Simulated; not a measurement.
Rows from a G0W0 calculation on NaNbO3 (Lueshite) (G0W0 on LDA, plane waves, PAW; 4×4×4 mesh, 219 empty bands, screening to 138 eV), in eV. Spin-orbit coupling is left out.

The database entry behind the starting cell is an old determination (1925), so it need not match the best structure at ambient conditions.

```tsv
row	Σx	Σc	Vxc	Z
A	-26.06	4.56	-21.24	0.71
B	-12.68	-5.02	-18.74	0.77
C	-26.87	4.58	-22.00	0.72
D	-14.59	-6.60	-22.31	0.69
```

Question: Which rows are filled states and which are empty ones, and how can one tell?

Filled: A and C. Empty: B and D. The sign of Σc tells: for a filled state bare exchange, which holds its interaction with itself, lies below Vxc (Σx − Vxc is -4.8 eV or lower here) and screening gives part back as a positive Σc. For an empty state Σx lies above Vxc (+6.1 eV or more) and the Coulomb hole leaves Σc negative.

Wall times in the study that this comes from, which may hold more runs than are used here (NaNbO3, 5 atoms), all on 1 × NVIDIA H100 80GB HBM3 (shared by up to 6 runs) with 2 threads of AMD EPYC 7R13 (Zen 3), shared host:

| run | level | k-mesh | cutoff | empty bands | screening cutoff | frequencies | runs | wall time |
| --- | --- | --- | --- | --- | --- | --- | --- | --- |
| SCF and bands | LDA | 6×6×6 | 420 eV | – | – | – | 1 | 7.5 s |
| G0W0 | LDA | 4×4×4 | 420 eV to 930 eV | 62 to 699 | 60 eV to 299 eV | contour deformation; plasmon pole | 7 | 4.6 to 22 s each |
| SCF and bands | HSE06 | 4×4×4 | 420 eV | – | – | – | 1 | 13 s |
| SCF and bands | r2SCAN | 6×6×6 | 500 eV | – | – | – | 1 | 6.6 s |
| SCF and bands | LDA, spin-orbit | 6×6×6 | 420 eV | – | – | – | 1 | 4.1 s |
| G0W0 | HSE06 | 4×4×4 | 420 eV | 472 | 230 eV | contour deformation | 1 | 26 s |
| SCF and optical response | LDA | 6×6×6 | 420 eV | – | – | – | 1 | 14 s |
| dielectric response | LDA | 6×6×6 | 420 eV | – | – | – | 1 | 12 s |
| SCF and bands | PBE0 | 4×4×4 | 420 eV | – | – | – | 1 | 6.5 s |
| G0W0 | PBE0 | 4×4×4 | 420 eV | 472 | 230 eV | contour deformation | 1 | 24 s |

[Paths, hosts, dates, memory and timing lines, banners, echoed tables and standing remarks are left out of the program output.]

[Logs are printed without paths, hosts, clocks, repeated set-up lines and the standing remarks that a program may print on its own settings, such as how far it seeks lower states.]

[Runs of the session that timed out or met a known fault of the program may be left out.]

[Cells called generated may have been cut or substituted from an entry of the Crystallography Open Database or the Materials Project.]

[Hosts, paths, dates, database ids (printed as entryN), source tags and the programs' standing remarks are cut or masked in the printed files.]
